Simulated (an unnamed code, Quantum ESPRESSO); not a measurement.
# MgO (P-6m2): zone-centre phonons

Wanted: the vibrations of MgO (P-6m2) at Γ, by two programs.

Calculated with Quantum ESPRESSO 7.5; DFT LDA, scalar-relativistic, plane waves, PseudoDojo norm-conserving pseudopotentials.

## Step 1: Starting point

It takes space group P-6m2 (No. 187, hexagonal). Conventional cell: a = 2.938 Å, b = 2.938 Å, c = 2.680 Å, α = 90.00°, β = 90.00°, γ = 120.00°. Nearest to Mg lie 6 O at 2.16 Å. Nearest to O lie 6 Mg at 2.16 Å. Farther neighbours and most contacts between anions are not listed.

## Step 2: A probe with smearing

A cheap run with smearing and empty bands tells whether the crystal has a gap, which decides between fixed occupations and smearing later on.

Contents of probe.in:

```
&CONTROL
  calculation = 'scf'
  prefix      = 'x'
  outdir      = './tmp'
  pseudo_dir  = './pseudo'
  tprnfor     = .true.
  tstress     = .true.
  verbosity   = 'high'
/
&SYSTEM
  ibrav       = 0
  nat         = 2
  ntyp        = 2
  ecutwfc     = 84.0
  occupations = 'smearing'
  smearing    = 'gaussian'
  degauss     = 0.01
/
&ELECTRONS
  conv_thr         = 1.0d-07
  mixing_beta      = 0.7
  electron_maxstep = 100
/
ATOMIC_SPECIES
 Mg     24.3050  Mg.upf
 O      15.9990  O.upf
CELL_PARAMETERS angstrom
     2.938020900    0.000000000    0.000000000
    -1.469010450    2.544400740    0.000000000
     0.000000000    0.000000000    2.679680000
ATOMIC_POSITIONS crystal
 Mg     0.000000000   0.000000000   0.000000000
 O      0.333333330   0.666666670   0.500000000
K_POINTS automatic
 9 9 6 0 0 0
```

Command:

```console
$ OMP_NUM_THREADS=1 mpirun -n 4 pw.x -nk 4 -in probe.in > probe.out
```

The log of the run:

```text
[banners, grids, parts of the stress and lines that vanish by symmetry left out]
Program PWSCF v.7.5
     Message from routine setup:
     using ibrav=0 with symmetry is DISCOURAGED, use correct ibrav instead
[...]
kinetic-energy cutoff     =      84.0000  Ry
     charge density cutoff     =     336.0000  Ry
     scf convergence threshold =      1.0E-07
[...]
Exchange-correlation= SLA  PW   NOGX NOGC
                           (   1   4   0   0   0   0   0)
[...]
12 Sym. Ops. (no inversion) found
[...]
(     0          1          0      )
                  (     0          0          1      )
[...]
(  0.0000000  1.0000000  0.0000000 )
                  (  0.0000000  0.0000000  1.0000000 )
[...]
(     1          1          0      )
                  (     0          0         -1      )
[...]
(  0.0000000  0.0000000  1.0000000 )
[...]
(    -1          0          0      )
                  (     0          0          1      )
[...]
( -0.8660254 -0.5000000  0.0000000 )
                  (  0.0000000  0.0000000  1.0000000 )
[...]
number of k points=    48  Gaussian smearing, width (Ry)=  0.0100
[...]
End of self-consistent calculation
[...]
the Fermi energy is     9.0032 ev
!    total energy              =    -151.78042915 Ry
[...]
convergence has been achieved in   7 iterations
[...]
atom    1 type  1   force =    -0.00000000   -0.00000000    0.00000000
     atom    2 type  2   force =     0.00000000    0.00000000    0.00000000
[...]
Total force =     0.000000     Total SCF correction =     0.000000
[...]
total   stress  (Ry/bohr**3)                   (kbar)     P=      -93.84
[...]
XML data file, charge density, pseudopotentials, collected wavefunctions

   JOB DONE.
```

Wall time 3.2 s (4 MPI ranks of Arm Neoverse V2, shared host); 13 s of CPU time.

Read from the output:

```yaml
volume_per_atom: 10.02 Å³
pressure: -9.384 GPa
gap_on_the_k_mesh: 2.968 eV
```

A gap of 3.0 eV opens on this mesh, so the crystal is taken as an insulator; the start stands at -9.4 GPa.

## Step 3: Relaxing the cell and atoms

Frequencies change by per cents with a per cent of volume, so the structure is first brought to rest at this level of theory.

Contents of relax.in:

```
&CONTROL
  calculation   = 'vc-relax'
  prefix        = 'x'
  outdir        = './tmp'
  pseudo_dir    = './pseudo'
  tprnfor       = .true.
  tstress       = .true.
  forc_conv_thr = 2.0d-05
  etot_conv_thr = 1.0d-07
  nstep         = 40
/
&SYSTEM
  ibrav       = 0
  nat         = 2
  ntyp        = 2
  ecutwfc     = 84.0
  occupations = 'fixed'
  nbnd        = 10
/
&ELECTRONS
  conv_thr         = 1.0d-11
  mixing_beta      = 0.7
  electron_maxstep = 100
/
&IONS
/
&CELL
  press_conv_thr = 0.1
/
ATOMIC_SPECIES
 Mg     24.3050  Mg.upf
 O      15.9990  O.upf
CELL_PARAMETERS angstrom
     2.938020900    0.000000000    0.000000000
    -1.469010450    2.544400740    0.000000000
     0.000000000    0.000000000    2.679680000
ATOMIC_POSITIONS crystal
 Mg     0.000000000   0.000000000   0.000000000
 O      0.333333330   0.666666670   0.500000000
K_POINTS automatic
 9 9 8 0 0 0
```

Command:

```console
$ OMP_NUM_THREADS=1 mpirun -n 4 pw.x -nk 4 -in relax.in > relax.out
```

The log of the run:

```text
[banners, grids, parts of the stress and lines that vanish by symmetry left out]
[banner, memory and clock lines left out]
Program PWSCF v.7.5

[...]
kinetic-energy cutoff     =      84.0000  Ry
     charge density cutoff     =     336.0000  Ry
     scf convergence threshold =      1.0E-11
[...]
energy convergence thresh.=      1.0E-07
     force convergence thresh. =      2.0E-05
     press convergence thresh. =      1.0E-01
     Exchange-correlation= SLA  PW   NOGX NOGC
                           (   1   4   0   0   0   0   0)
[...]
12 Sym. Ops. (no inversion) found
[...]
number of k points=    60
[...]
End of self-consistent calculation
[...]
highest occupied, lowest unoccupied level (ev):     7.4841   10.4537
!    total energy              =    -151.78047828 Ry
[...]
convergence has been achieved in  10 iterations
[...]
atom    1 type  1   force =     0.00000000    0.00000000    0.00000000
     atom    2 type  2   force =     0.00000000    0.00000000    0.00000000
     Total force =     0.000000     Total SCF correction =     0.000000
[...]
total   stress  (Ry/bohr**3)                   (kbar)     P=      -93.53
[...]
number of bfgs steps    =   0
[...]
CELL_PARAMETERS (angstrom)
[...]
ATOMIC_POSITIONS (crystal)
Mg               0.0000000000        0.0000000000        0.0000000000
O                0.3333333300        0.6666666700        0.5000000000
[...]
New effective cutoffs (rho, wfc):  346.77   86.98
[...]
End of self-consistent calculation
[...]
highest occupied, lowest unoccupied level (ev):     8.0933   11.4188
!    total energy              =    -151.78316199 Ry
[...]
convergence has been achieved in   7 iterations
[...]
atom    1 type  1   force =     0.00000000    0.00000000    0.00000000
     atom    2 type  2   force =     0.00000000    0.00000000    0.00000000
     Total force =     0.000000     Total SCF correction =     0.000000
[...]
total   stress  (Ry/bohr**3)                   (kbar)     P=      -28.33
[...]
number of bfgs steps    =   1
[...]
CELL_PARAMETERS (angstrom)
[...]
ATOMIC_POSITIONS (crystal)
Mg               0.0000000000        0.0000000000        0.0000000000
O                0.3333333300        0.6666666700        0.5000000000
[...]
New effective cutoffs (rho, wfc):  351.90   88.04
[...]
End of self-consistent calculation
[...]
highest occupied, lowest unoccupied level (ev):     8.3319   11.8470
!    total energy              =    -151.78341882 Ry
[...]
convergence has been achieved in   7 iterations
[...]
atom    1 type  1   force =     0.00000000    0.00000000    0.00000000
     atom    2 type  2   force =     0.00000000    0.00000000    0.00000000
     Total force =     0.000000     Total SCF correction =     0.000000
[...]
total   stress  (Ry/bohr**3)                   (kbar)     P=        3.03
[...]
number of bfgs steps    =   2
[...]
CELL_PARAMETERS (angstrom)
[...]
ATOMIC_POSITIONS (crystal)
[...]
New effective cutoffs (rho, wfc):  351.54   87.95
[...]
End of self-consistent calculation
[...]
highest occupied, lowest unoccupied level (ev):     8.3054   11.8074
!    total energy              =    -151.78342151 Ry
[...]
convergence has been achieved in   6 iterations
[...]
atom    1 type  1   force =     0.00000000    0.00000000    0.00000000
     atom    2 type  2   force =    -0.00000000   -0.00000000   -0.00000000
     Total force =     0.000000     Total SCF correction =     0.000000
[...]
total   stress  (Ry/bohr**3)                   (kbar)     P=       -0.05
[...]
number of bfgs steps    =   3
[...]
small trust_radius: resetting bfgs history
[...]
CELL_PARAMETERS (angstrom)
[...]
ATOMIC_POSITIONS (crystal)
[...]
New effective cutoffs (rho, wfc):  351.55   87.96
[...]
End of self-consistent calculation
[...]
highest occupied, lowest unoccupied level (ev):     8.3055   11.8079
!    total energy              =    -151.78342151 Ry
[...]
convergence has been achieved in   4 iterations
[...]
atom    1 type  1   force =    -0.00000000   -0.00000000    0.00000000
     atom    2 type  2   force =     0.00000000    0.00000000   -0.00000000
     Total force =     0.000000     Total SCF correction =     0.000000
[...]
total   stress  (Ry/bohr**3)                   (kbar)     P=       -0.02
[...]
bfgs converged in   5 scf cycles and   4 bfgs steps
[...]
End of BFGS Geometry Optimization
     Final enthalpy           =    -151.7834215099 Ry
     File ./tmp/x.bfgs deleted, as requested
[...]
CELL_PARAMETERS (angstrom)
[...]
ATOMIC_POSITIONS (crystal)
Mg               0.0000000000        0.0000000000        0.0000000000
O                0.3333333300        0.6666666700        0.5000000000
[...]
Final scf calculation at the relaxed structure.
[...]
kinetic-energy cutoff     =      84.0000  Ry
     charge density cutoff     =     336.0000  Ry
     scf convergence threshold =      1.0E-13
[...]
press convergence thresh. =      1.0E-01
     Exchange-correlation= SLA  PW   NOGX NOGC
                           (   1   4   0   0   0   0   0)
[...]
12 Sym. Ops. (no inversion) found
[...]
number of k points=    60
[...]
End of self-consistent calculation
[...]
highest occupied, lowest unoccupied level (ev):     8.3055   11.8079
!    total energy              =    -151.78340242 Ry
[...]
convergence has been achieved in  11 iterations
[...]
atom    1 type  1   force =    -0.00000000   -0.00000000    0.00000000
     atom    2 type  2   force =     0.00000000    0.00000000   -0.00000000
     Total force =     0.000000     Total SCF correction =     0.000000
[...]
total   stress  (Ry/bohr**3)                   (kbar)     P=       -0.55
[...]
XML data file, charge density, pseudopotentials, collected wavefunctions
```

Run time: 16 s. Hardware: 4 MPI ranks; 64 s of CPU time.

Step by step:

```csv
step,energy less that of the first step (eV),largest force (eV/Å),pressure (GPa),volume (Å³)
1,0.0000,0.0000,-9.35,20.03
2,-0.0365,0.0000,-2.83,19.09
3,-0.0400,0.0000,0.30,18.70
4,-0.0400,0.0000,-0.01,18.73
5,-0.0400,0.0000,0.00,18.73
6,-0.0398,0.0000,-0.06,18.73
```

```csv
"conventional cell, symmetrised",before,after,change
a (Å),2.938,2.871,-2.3 %
b (Å),2.938,2.871,-2.3 %
c (Å),2.680,2.624,-2.1 %
volume (Å³/atom),10.02,9.37,-6.5 %
```

Final coordinates:

```
Mg O
1.0
     2.87104    0.00000    0.00000
    -1.43552    2.48639    0.00000
     0.00000    0.00000    2.62384
Mg O
1 1
Direct
  0.00000 0.00000 0.00000
  0.33333 0.66667 0.50000
```

The last row of the table of steps is pw.x's closing run on a basis chosen anew for the final cell, so its energy can jump.

This step gave:

- volume per atom: 9.365 Å³
- pressure: -0.05567 GPa
- gap on the k-mesh: 3.502 eV

The volume changes by -6.5 % from the cell with which this run began.

## Step 4: Ground state

Perturbation theory inherits every error of the wavefunctions, so the threshold is set near the limit of the arithmetic. With a gap, occupations are fixed, which also allows the response to an electric field.

Contents of scf.in:

```
&CONTROL
  calculation = 'scf'
  prefix      = 'x'
  outdir      = './tmp'
  pseudo_dir  = './pseudo'
  tprnfor     = .true.
  tstress     = .true.
/
&SYSTEM
  ibrav       = 0
  nat         = 2
  ntyp        = 2
  ecutwfc     = 84.0
  occupations = 'fixed'
  nbnd        = 10
/
&ELECTRONS
  conv_thr         = 1.0d-12
  mixing_beta      = 0.7
  electron_maxstep = 100
/
ATOMIC_SPECIES
 Mg     24.3050  Mg.upf
 O      15.9990  O.upf
CELL_PARAMETERS angstrom
     2.871037322    0.000000000    0.000000000
    -1.435518661    2.486391256    0.000000000
     0.000000000    0.000000000    2.623841066
ATOMIC_POSITIONS crystal
 Mg     0.000000000   0.000000000   0.000000000
 O      0.333333333   0.666666667   0.500000000
K_POINTS automatic
 9 9 8 0 0 0
```

Command:

```console
$ OMP_NUM_THREADS=1 mpirun -n 4 pw.x -nk 4 -in scf.in > scf.out
```

The log of the run:

```text
[banners, grids, parts of the stress and lines that vanish by symmetry left out]
[banner, memory and clock lines left out]
Program PWSCF v.7.5

[...]
kinetic-energy cutoff     =      84.0000  Ry
     charge density cutoff     =     336.0000  Ry
     scf convergence threshold =      1.0E-12
[...]
Exchange-correlation= SLA  PW   NOGX NOGC
                           (   1   4   0   0   0   0   0)
[...]
12 Sym. Ops. (no inversion) found
[...]
number of k points=    60
[...]
End of self-consistent calculation
[...]
highest occupied, lowest unoccupied level (ev):     8.3055   11.8079
!    total energy              =    -151.78340242 Ry
[...]
convergence has been achieved in  11 iterations
[...]
atom    1 type  1   force =     0.00000000    0.00000000    0.00000000
     atom    2 type  2   force =     0.00000000    0.00000000    0.00000000
     Total force =     0.000000     Total SCF correction =     0.000000
[...]
total   stress  (Ry/bohr**3)                   (kbar)     P=       -0.55
[...]
XML data file, charge density, pseudopotentials, collected wavefunctions
```

The job ended after 3.2 s (4 MPI ranks).

The cell stands at -0.056 GPa, close enough for phonons.

[end of part 1 of 3]

[Host names and launcher messages were left out of these logs when they were recorded.]

[Logs are printed without paths, hosts, clocks, repeated set-up lines and the standing remarks that a program may print on its own settings, such as how far it seeks lower states.]

[Hosts, paths, dates, database ids (printed as entryN), source tags and the programs' standing remarks are cut or masked in the printed files.]
